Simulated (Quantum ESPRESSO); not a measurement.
## HfPbO3: pressure against volume, fitted and tested on a withheld row

System: HfPbO3, 1 Hf, 1 Pb and 3 O in the cell, space group Pm-3m. From the study “HfPbO3 (Pm-3m): zone-centre phonons”.

Method: DFT LDA, scalar-relativistic, plane waves, PseudoDojo norm-conserving pseudopotentials (Quantum ESPRESSO 7.5). Settings shared by all rows: cutoff 92 Ry, 8×8×8 k-mesh, fixed occupations, SCF threshold 1.00e-12 Ry. Spin-orbit coupling is left out, which can matter for the heavy elements here. The structure comes from a database and need not be the phase that is stable at ambient conditions.

Each row is one run; the cell is scaled evenly and the fractional positions agree within 0.0002.

Computed values, one withheld (times on 4 MPI ranks of Arm Neoverse V2, shared host):

```tsv
volume (Å³/atom)	pressure (GPa)	time
12.613	13.85	35 s
13.015	6.36	33 s
13.418	0.00	42 s
13.82	?	36 s
14.223	-10.01	34 s
```

Q: Fit the rows given and predict the pressure at volume = 13.82 Å³/atom.

**Law.** The bulk modulus is B = −dP/d ln V, and it changes with volume, so the pressure is fitted as a parabola in u = ln(V/13.418). In symbols, P = c0 + c1 u + c2 u², with pressure in GPa.

**Fit.** Least squares on 4 rows gives c0 = -0.022955, c1 = -196.908 and c2 = 438.794.

```tsv
volume (Å³/atom)	u	computed	fit	computed − fit
12.613	-0.061869	13.85	13.839	0.011
13.015	-0.030495	6.36	6.390	-0.030
13.418	0	0.00	-0.023	0.023
14.223	0.058263	-10.01	-10.006	-0.004
```

At V = 13.418, where u = 0, the slope gives B = −dP/d ln V = 197 GPa. The fit crosses zero pressure at u = -1.2e-4, V = 13.42 Å³/atom.

**Prediction.** At volume = 13.82 Å³/atom, u = 0.02952, so the law predicts -5.453 GPa. The computed value is -5.41 GPa, 0.043 above the prediction (0.8 % of it). The row lies between fitted rows, so this is an interpolation.

[Host names and launcher messages were left out of these logs when they were recorded.]

[Logs are printed without paths, hosts, clocks, repeated set-up lines and the standing remarks that a program may print on its own settings, such as how far it seeks lower states.]

[Hosts, paths, dates, database ids (printed as entryN), source tags and the programs' standing remarks are cut or masked in the printed files.]
